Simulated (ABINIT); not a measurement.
# Ag2S (P2_1/c): changed settings of a GW run in ABINIT, part 2 of 2

A base run on Ag2S (P2_1/c), then changed inputs.

ABINIT 10.8.3; LDA and many-body steps on it, plane waves. Known limits of the many-body steps: not at the basis limit; mesh may overstate the screening; d shell near the gap, gap tends to lie low; no spin-orbit coupling; coarse k mesh.

So far. Step 2 (Screening, 2×2×2 mesh, 238 bands, screening to 114.3 eV): Local fields lower ε∞ by 6 %. On a Γ-centred mesh this coarse the value itself is usually too large, while a short band sum pulls it down. Step 3 (Base): The gap on the mesh goes from 0.60 eV to 0.96 eV, a correction of +0.36 eV.

**5. Another k mesh than the file's**

Level of this step: G0W0 on LDA, plane waves, norm-conserving pseudopotentials (ABINIT).

Input file run.abi:

```
acell 3*1.0 Angstrom
rprim 
  4.231000000000 0.000000000000 0.000000000000
  0.000000000000 6.930000000000 -0.000000000000
  -2.930223643900 -0.000000000000 7.755264427900
ntypat 2
znucl 47 16
natom 12
typat 1 1 1 1 1 1 1 1 2 2 2 2
xred 
  0.456200000000 0.983100000000 0.692500000000
  0.543800000000 0.483100000000 0.807500000000
  0.543800000000 0.016900000000 0.307500000000
  0.456200000000 0.516900000000 0.192500000000
  0.853500000000 0.678700000000 0.563800000000
  0.146500000000 0.178700000000 0.936200000000
  0.146500000000 0.321300000000 0.436200000000
  0.853500000000 0.821300000000 0.063800000000
  0.238800000000 0.762000000000 0.869400000000
  0.761200000000 0.262000000000 0.630600000000
  0.761200000000 0.238000000000 0.130600000000
  0.238800000000 0.738000000000 0.369400000000
pp_dirpath "pseudos"
pseudos "Ag.upf, S.upf"
ecut 39
ngkpt 3 3 3
nshiftk 1
shiftk 0 0 0
kptopt 1
chksymbreak 0
istwfk *1
occopt 1
irdwfk 1
optdriver 4
nband 238
gwcalctyp 0
ecutsigx 39
symsigma 1
nkptgw 1
kptgw 
  0.0000000000 0.0000000000 0.0000000000
bdgw 
  87 90
ecuteps 4.2
irdscr 1
ppmodel 1
indata_prefix "in"
outdata_prefix "out"
tmpdata_prefix "tmp"
gwmem 10
```

The run is started by

```
OMP_NUM_THREADS=1 mpirun -n 16 abinit run.abi > log
```

What it wrote:

```text
.Version 10.8.3 of ABINIT. v10.8.2 released Aug 2026.

 Symmetries : space group P2_1/c (# 14); Bravais mP (primitive monocl.)
================================================================================
 Values of the parameters that define the memory need of the present run
     intxc =       0    ionmov =       0      iscf =       7    lmnmax =       6
     lnmax =       6     mgfft =      90  mpssoang =       3    mqgrid =    4120
     natom =      12  nloc_mem =       1    nspden =       1   nspinor =       1
    nsppol =       1      nsym =       4    n1xccc =    2501    ntypat =       2
    occopt =       1   xclevel =       1
-    mband =         238        mffmem =           1         mkmem =           1
       mpw =       17871          nfft =      324000          nkpt =          10
================================================================================
  Rough estimation (10% accuracy) of disk space for files :
================================================================================

--------------------------------------------------------------------------------
------------- Echo of variables that govern the present computation ------------
--------------------------------------------------------------------------------
 -outvars: echo values of preprocessed input variables --------
            acell      1.8897261259E+00  1.8897261259E+00  1.8897261259E+00 Bohr

             bdgw          87      90
      chksymbreak           0
             ecut      3.90000000E+01 Hartree
          ecuteps      4.20000000E+00 Hartree
         ecutsigx      3.90000000E+01 Hartree
          ecutwfn      3.90000000E+01 Hartree
-          fftalg         312
            gwmem          10
           irdscr           1
           irdwfk           1

[...]
.Using double precision arithmetic ; gwpc =  8

 Real(R)+Recip(G) space primitive vectors, cartesian coordinates (Bohr,Bohr^-1):
 R(1)=  7.9954312  0.0000000  0.0000000  G(1)=  0.1250714  0.0000000  0.0472566
 R(2)=  0.0000000 13.0958021  0.0000000  G(2)=  0.0000000  0.0763603  0.0000000
 R(3)= -5.5373202  0.0000000 14.6553258  G(3)=  0.0000000  0.0000000  0.0682346
 Unit cell volume ucvol=  1.5345091E+03 bohr^3
 Angles (23,13,12)=  9.00000000E+01  1.10698406E+02  9.00000000E+01 degrees

--- Pseudopotential description ------------------------------------------------
- Ag Generated using ONCVPSP code by D. R. Hamann
- 47.00000  19.00000  180309                  znucl, zion, pspdat
12 -1012 2 -1 1484                            pspcod,pspxc,lmax,lloc,mmax
     nproj     2     2     2
  pspatm : epsatm=   27.75151743
         --- l  ekb(1:nproj) -->
[...]
pspatm: atomic psp has been read  and splines computed

- S Generated using ONCVPSP code by D. R. Hamann
- 16.00000   6.00000  180309                  znucl, zion, pspdat
12 -1012 2 -1 1132                            pspcod,pspxc,lmax,lloc,mmax
     nproj     2     2     2
  pspatm : epsatm=    8.64647033
         --- l  ekb(1:nproj) -->
[...]
1    3.264508    0.889325
             2   -2.858321   -0.603195
 pspatm: atomic psp has been read  and splines computed

   4.51612517E+04                                ecore*ucvol(ha*bohr**3)
--------------------------------------------------------------------------------

--- !ERROR
message: |
    Cannot continue, basic dimensions/parameters reported in the header do not agree with input file.
    Check consistency between the content of the WFK external file and the input file.

--- !ERROR
message: |
    Cannot continue, basic dimensions/parameters reported in the header do not agree with input file.
    Check consistency between the content of the WFK external file and the input file.

--- from the log ---
Cannot continue, basic dimensions/parameters reported in the header do not agree with input file.
    Check consistency between the content of the WFK external file and the input file.
```

The run stopped with an error.

The program's words: Cannot continue, basic dimensions/parameters reported in the header do not agree with input file. Check consistency between the content of the WFK external file and the input file.

The fault put into this input: another k mesh than the file's.

**6. The runs together**

| run | mesh | bands | screening cutoff (eV) | DFT gap (eV) | gap on the mesh (eV) | direct (eV) | ε∞ used |
| --- | --- | --- | --- | --- | --- | --- | --- |
| base | 2×2×2 | 238 | 114.3 | 0.599 | 0.962 | 0.962 | 30.53 |
| exchange cutoff | 2×2×2 | 238 | 114.3 | 0.599 | 0.633 | 0.633 | 30.53 |

**7. Results**

* base: 0.962 eV
* exchange cutoff: 0.633 eV
* known limits: not at the basis limit; mesh may overstate the screening; d shell near the gap, gap tends to lie low; no spin-orbit coupling; coarse k mesh

Exchange cutoff: −0.329 eV against base (keys changed: ecutsigx). Bands and cutoff are finite, so the gap is not at the basis limit. The miss can reach some tenths of an eV and take either sign; the mesh is an error of its own. In the G0W0 runs levels were corrected at 1 k point alone, so a gap called «on the mesh» is the least over those, and an edge elsewhere would be missed. The 2×2×2 mesh is coarse for this cell, which bears on the long-range parts of exchange and screening. For the LDA start: The RPA ε∞ on this mesh reaches over 25; with a narrow direct gap a coarse mesh can overstate it, and the correction is then too small. A d shell, filled or nearly so, lies near the gap. One-shot GW converges very slowly in bands there, not always from below, and on a semilocal start the gap tends to come out low; starts rich in exact exchange can overshoot instead. The many-body steps are scalar-relativistic: spin-orbit coupling is not in them.

[Paths, hosts, dates, memory and timing lines, banners, echoed tables and standing remarks are left out of the program output.]

[Logs are printed without paths, hosts, clocks, repeated set-up lines and the standing remarks that a program may print on its own settings, such as how far it seeks lower states.]

[Runs of the session that timed out or met a known fault of the program may be left out.]

[Hosts, paths, dates, database ids (printed as entryN), source tags and the programs' standing remarks are cut or masked in the printed files.]

[G0W0 gaps are taken among the corrected bands and points alone; a level outside them can change the order at an edge.]

[Where the unnamed code stands beside ABINIT at settings called matched, ABINIT's density can come from a denser mesh and the files from another edition; pairs whose starting gaps differed by over 0.03 eV were left out, so agreement reads better than it is.]
